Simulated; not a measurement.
**CuI (Marshite): a sound gap and some common mistakes**

How do typical input mistakes show in the output? The test case is CuI (Marshite).

Program: an electronic-structure code. Level of theory: DFT, PBE, plane waves, PAW. Results are calculated unless marked as measured.

The database entry behind the starting cell differs from later determinations by our own check (about 0.15 % long (mineral sample)), so it need not match the best structure at ambient conditions.

## Step 1: The structure

The structure is cubic, space group F-43m (No. 216). Conventional cell: a = 6.063 Å, b = 6.063 Å, c = 6.063 Å, α = 90.00°, β = 90.00°, γ = 90.00°. Nearest to Cu lie 4 I at 2.63 Å. Nearest to I lie 4 Cu at 2.63 Å. Farther neighbours and most contacts between anions are not listed.

Structure file:

```cif
data_structure
_symmetry_space_group_name_H-M 'P 1'
_symmetry_Int_Tables_number 1
_cell_length_a 4.2872
_cell_length_b 4.2872
_cell_length_c 4.2872
_cell_angle_alpha 60.000
_cell_angle_beta 60.000
_cell_angle_gamma 60.000
_cell_volume 55.72
loop_
_atom_site_label
_atom_site_type_symbol
_atom_site_fract_x
_atom_site_fract_y
_atom_site_fract_z
_atom_site_occupancy
Cu1 Cu 0.25000 0.25000 0.25000 1
I2 I 0.00000 0.00000 0.00000 1
```

The cell and positions come from the Crystallography Open Database and are kept as given unless a step says otherwise. Spin-orbit coupling is left out unless a step names it. The default PAW set here is soft_2. Its files were made with PBE.

## Step 2: The sound run: PBE bands

Levels along a band path, at the cheap level, show where the edges lie and whether the meshes to come will hold them.

Input file input.yaml:

```yaml
crystal:
  lattice:
    - [0.0, 3.0315, 3.0315]
    - [3.0315, 0.0, 3.0315]
    - [3.0315, 3.0315, 0.0]
  atoms:
    - { symbol: Cu, position: [0.25, 0.25, 0.25] }
    - { symbol: I, position: [0.0, 0.0, 0.0] }
kpoints:
  mp_grid: { grid: [6, 6, 6] }
  band_path:
    path:
      - [[0.0, 0.0, 0.0], [-0.5, -0.5, 0.0], [-0.375, -0.375, 0.25]]
      - [[-0.375, 0.0, 0.375], [0.0, 0.0, 0.0], [0.0, 0.0, 0.5], [-0.5, -0.25, 0.25], [-0.5, -0.5, 0.0]]
    npoints: 10
hamiltonian:
  xc: pbe
scf:
  occupations: { method: fermi_dirac, width: 0.02 }
  n_extra_bands: 4
output:
  eigenvalues: true
  write_density: true
  write_potential: true
  elf: true
  volumetric_format: npy
```

Launch:

```bash
> dft run input.yaml --threads 3 --pin off --max-ram 92160MiB --backend cuda --events-out ev --progress --plain --runs-dir out --devices 1 --max-vram 13GiB  # rebuilt from the run's record
```

Numbers of over 12 decimals in the logs are rounded to 6 here.

Output:

```text
scf.n_extra_bands = 4 over 18 filled bands (N_el = 36.0): the run solves 22 bands
GPUs: using 1 of 1 available (devices: 1).
Engine: dft, x86_64-unknown-linux-gnu
Pseudopotentials: kind: paw
Pseudopotential: Cu, paw, valence charge 19, recommended cutoff 420 eV (normal), Cu.paw
Pseudopotential: I, paw, valence charge 17, recommended cutoff 420 eV (normal), I.paw
Functional definition: PBE
  parameter kappa = 0.804
  parameter beta = 0.066725
  exchange = pbe_x(kappa = kappa, mu = beta*pi^2/3)
  correlation = pbe_c(beta = beta)
device memory: the entry about to start is reckoned to put 0.9 GiB on a device that reports 58.3 GiB free (of which the cap on the GPU budget leaves the run 13.0 GiB)
GPU FFT provider: cuFFT
GPU libraries: cuBLAS 13.8.2, cuFFT 12.4.0, cuSOLVER 12.3.4
Crystal: 2 atoms, lattice volume = 55.719 Å³
Basis set: ecut = 420 eV, 1067 PW (Γ)
Bands: 22, of which v1, the nominal top of the filled ones, is band 18 counted from 1 (17 counted from 0)
Symmetry: 24 space group operations
Space group: F-43m (ITA 216), of the structure as read, at distance tolerance 3.8e-5 Å
k-points: 16 of 216 (time reversal used)
Non-local potential: Cu, projectors of the file, l = 0: 3, l = 1: 2, l = 2: 3, l = 3: 1
Non-local potential: I, projectors of the file, l = 0: 2, l = 1: 2, l = 2: 2, l = 3: 2
PAW form: soft (Blöchl's): semilocal exchange-correlation on the pseudo side does not see the compensation charge
PAW one-centre angular grid: Cu, 590 points (default); XC on 64 Gauss nodes
PAW one-centre angular grid: I, 590 points (default); XC on 64 Gauss nodes
Initial density: superposition of atomic densities (neutral atoms: chi_scale 0, normalization atom), corrected by the library's trained network
Initial wavefunctions: pseudopotential atomic-orbital guess
GPU buffer pool allocated for 27000 grid points (all kernels)
GPU transforms: local potential and band sums: pruned to the plane-wave sphere, on 30×30×30
Functional: x = pbe(κ = 0.804, μ = 0.219515), c = pbe(β = 0.066725)
SCF iter   1: F=—  HF=-14138.363506 eV  |F-HF|=—  |Δ(HF+E_count)|=         —  Δρ=1.26e-3  dr2=6.77e-4  ethr=1.77e-3  ⟨swp⟩=6.6  Hψ=1747  notcnv=0
preconditioner: auto → none  [insulator: Δε(μ)=1.133 eV  Ē_g=8.970 eV  σ=0.020 eV  W_gap=1.00  n_scr=14 (ndim 8)  ℏωp=21.1 eV  f_vac=0.179  D(μ)=0.00/eV (n_scr^D=0)  ε∞_Penn≈6.5]
SCF iter   2: F=—  HF=-14138.363656 eV  |F-HF|=—  |Δ(HF+E_count)|=   1.49e-4  Δρ=2.11e-3  dr2=1.53e-3  ethr=1.88e-6  ⟨swp⟩=3.1  Hψ=875  notcnv=0
SCF iter   3: F=—  HF=-14138.363391 eV  |F-HF|=—  |Δ(HF+E_count)|=   2.64e-4  Δρ=2.02e-4  dr2=1.87e-5  ethr=1.88e-6  ⟨swp⟩=2.0  Hψ=679  notcnv=0
SCF iter   4: F=—  HF=-14138.363591 eV  |F-HF|=—  |Δ(HF+E_count)|=   1.99e-4  Δρ=6.18e-5  dr2=1.39e-6  ethr=5.19e-8  ⟨swp⟩=2.0  Hψ=496  notcnv=0
SCF iter   5: F=—  HF=-14138.363597 eV  |F-HF|=—  |Δ(HF+E_count)|=   6.04e-6  Δρ=2.47e-5  dr2=3.31e-7  ethr=3.86e-9  ⟨swp⟩=2.0  Hψ=569  notcnv=0
SCF iter   6: F=-14138.363597 eV  HF=-14138.363597 eV  |F-HF|=1.06e-8  |Δ(HF+E_count)|=   7.89e-7  Δρ=4.71e-6  dr2=8.12e-9  ethr=2.78e-10  ⟨swp⟩=5.0  Hψ=1313  notcnv=0
SCF 1 converged in 6 iterations: F = -14138.363597 eV  dr2 = 8.12e-9
[...]
device memory: the entry about to start is reckoned to put 1.3 GiB on a device that reports 57.3 GiB free (of which the cap on the GPU budget leaves the run 13.0 GiB)
NSCF: frozen V_eff on 62 k-points, pencils in batches of 32, up to order 100
SCF converged after 6 iterations
Free energy (F): -14138.363597 eV
Harris-Foulkes:  -14138.363597 eV  (|F-HF|=1.06e-8)
Internal energy: -14138.363597 eV  (E = F + TS)
E sigma→0 (E₀):  -14138.363597 eV
Fermi energy:    8.728825 eV
--- Per-component energies (eV) ---
  E_band       = -867.419429
  E_kinetic    = 489.442082
  E_local      = -7622.650039  (includes V_loc(G=0)·N_el)
  E_nonlocal   = 313.655692
  E_hartree    = 3542.940306
  E_xc         = -215.247101
  E_vxc        = -241.058040  (∫ρ·V_xc dr)
  E_paw        = -6492.373383  (= ΣΔE_a)
  E_vpaw       = -892.684856  (= ΣTr[D̂ρ^β])
  E_aug_tail   = 0.000298  (compensation charges beyond the density's cutoff)
  E_ewald      = -4154.131452
  E_smearing   = -0.000000  (= −TS)
  E_closure    = -0.000000  (closes the sum)
  Σ components = -14138.363597   (vs F -14138.363597, Δ=0.00e0)
--- Band table (eV; the first three rows and the last of 16) ---
  k-point 0: bands = [... 14 lower, 6.3085, 8.1574, 8.1574, 8.1574, 9.2782, 13.0325, 13.0325, 13.0325]
  k-point 1: bands = [... 14 lower, 6.2996, 7.2909, 7.9641, 7.9641, 10.2071, 13.0300, 13.3802, 13.3802]
  k-point 2: bands = [... 14 lower, 6.3106, 6.6040, 7.6174, 7.6174, 10.3875, 13.6406, 13.6406, 14.5711]
  k-point 15: bands = [... 14 lower, 6.2660, 6.3912, 6.5815, 6.8617, 12.0145, 12.0595, 15.2502, 15.3168]
```

The job ended after 3.5 s (1 × NVIDIA H100 80GB HBM3 (shared by 6 runs) with 3 threads of AMD EPYC 7R13 (Zen 3), shared host; peak memory 0.92 GiB; 3.5 s of CPU time).

In the SCF lines HF is the Harris–Foulkes energy and dr2 the Hartree energy of the density residual, in eV; the loop may stop once dr2 is under the threshold and the program's other checks hold. Hψ counts applications of the Hamiltonian.

This step gave:

* filled bands: 18
* gap: 1.121 eV
* valence top at: Γ
* conduction bottom at: Γ
* least direct gap: 1.121 eV

The gap is direct, at Γ.

## Step 3: Faulty input 1

input.yaml, the sections that differ from step 2:

```yaml
kpoints:
  mp_grid: { grid: [6, 6, 6] }
  KSPACING: 0.2
scf:
  occupations: { method: fixed }
  n_extra_bands: 4
output:
  eigenvalues: true
# crystal, hamiltonian: as in step 2
```

Output:

```text
Error: YAML parse error: error: line 11 column 3: unknown field `KSPACING`, expected one of mp_grid, list, band_path, initial_grid, further_shifts
  --> <input>:11:3
   |
 9 | kpoints:
10 |   mp_grid: { grid: [6, 6, 6] }
11 |   KSPACING: 0.2
   |   ^ unknown field `KSPACING`, expected one of mp_grid, list, band_path, initial_grid, further_shifts
12 | hamiltonian:
13 |   xc: pbe
   |
```

It took 0.04 s on 3 threads; peak memory 0.025 GiB.

Q: What is the fault?

The run ended with an error.

The program's message: “Error: YAML parse error: error: line 11 column 3: unknown field `KSPACING`, expected one of mp_grid, list, band_path, initial_grid, further_shifts”

The fault: a key or word of another program. The word belongs to another program; here the wavefunction cutoff is basis.ecutwfc, the mesh kpoints.mp_grid and the screened hybrid hse06.

## Step 4: Faulty input 2

input.yaml, the sections that differ from step 3:

```yaml
kpoints:
  mp_grid: { grid: [3, 3, 3] }
scf:
  occupations: { method: fermi_dirac, width: 0.02 }
  n_extra_bands: 4
# crystal, hamiltonian, output: as in step 3
```

Output:

```text
[...]
GPUs: using 1 of 1 available (devices: 1).
[...]
concurrent solve slots: 2 of 3 are kept, ahead of what memory takes: no pass of the eigensolver takes more rounds on 2
[...]
GPU FFT provider: cuFFT
GPU libraries: cuBLAS 13.8.2, cuFFT 12.4.0, cuSOLVER 12.3.4
Crystal: 2 atoms, lattice volume = 55.719 Å³
Basis set: ecut = 420 eV, 1067 PW (Γ)
Bands: 22, of which v1, the nominal top of the filled ones, is band 18 counted from 1 (17 counted from 0)
Symmetry: 24 space group operations
[...]
k-points: 4 of 27 (time reversal used)
[...]
GPU buffer pool allocated for 27000 grid points (all kernels)
[...]
SCF iter   1: F=—  HF=-14138.209558 eV  |F-HF|=—  |Δ(HF+E_count)|=         —  Δρ=2.63e-3  dr2=3.81e-3  ethr=1.77e-3  ⟨swp⟩=6.8  Hψ=435  notcnv=0
[...]
SCF iter   7: F=-14138.208814 eV  HF=-14138.208814 eV  |F-HF|=3.17e-10  |Δ(HF+E_count)|=   6.22e-8  Δρ=1.27e-6  dr2=1.23e-9  ethr=1.64e-10  ⟨swp⟩=1.0  Hψ=228  notcnv=0
SCF 1 converged in 7 iterations: F = -14138.208814 eV  dr2 = 1.23e-9
[...]
SCF converged after 7 iterations
Free energy (F): -14138.208814 eV
[...]
Internal energy: -14138.208814 eV  (E = F + TS)
E sigma→0 (E₀):  -14138.208814 eV
Fermi energy:    8.758401 eV
[...]
--- Band table (eV) ---
  k-point 0: bands = [... 14 lower, 6.3135, 8.1871, 8.1871, 8.1871, 9.3077, 13.0485, 13.0485, 13.0485]
  k-point 1: bands = [... 14 lower, 6.3160, 6.6129, 7.6409, 7.6409, 10.4126, 13.6582, 13.6582, 14.6135]
  k-point 2: bands = [... 14 lower, 6.3795, 6.7820, 6.9651, 6.9651, 11.0966, 11.4791, 15.7688, 16.0884]
  k-point 3: bands = [... 14 lower, 6.3135, 6.5449, 6.6271, 7.0956, 11.4551, 13.3831, 15.3464, 15.3771]
```

The job ended after 1.8 s (1 × NVIDIA H100 80GB HBM3 (shared by 6 runs) with 3 threads; peak memory 0.89 GiB).

It printed:

| Item | Value |
| --- | --- |
| Fermi energy | 8.758 eV |
| gap | 1.121 eV |
| least direct gap | 1.121 eV |

Question: What is the fault?

The run ended normally, though the input holds a fault or crude settings.

The fault: gap read off a coarse mesh, no band path. The gap is then the least over a few points, which may miss the edges; the density is rough too. The gap by band count reads 1.12 eV against 1.12 eV.

## Step 5: Results

| Item | Value |
| --- | --- |
| sound run | gap 1.12 eV |
| a key or word of another program | refused |
| gap read off a coarse mesh, no band path | converged, gap 1.12 eV |

**Reading.** 1 of the 2 faulty inputs ran to the end and printed a gap: a normal exit is no proof of a sound input, and warnings, forces and pressure in the log are worth a look. One did no harm to the gap here: gap read off a coarse mesh, no band path.

[Paths, hosts, dates, memory and timing lines, banners, echoed tables and standing remarks are left out of the program output.]

[Logs are printed without paths, hosts, clocks, repeated set-up lines and the standing remarks that a program may print on its own settings, such as how far it seeks lower states.]

[Runs of the session that timed out or met a known fault of the program may be left out.]

[Cells called generated may have been cut or substituted from an entry of the Crystallography Open Database or the Materials Project.]

[Hosts, paths, dates, database ids (printed as entryN), source tags and the programs' standing remarks are cut or masked in the printed files.]
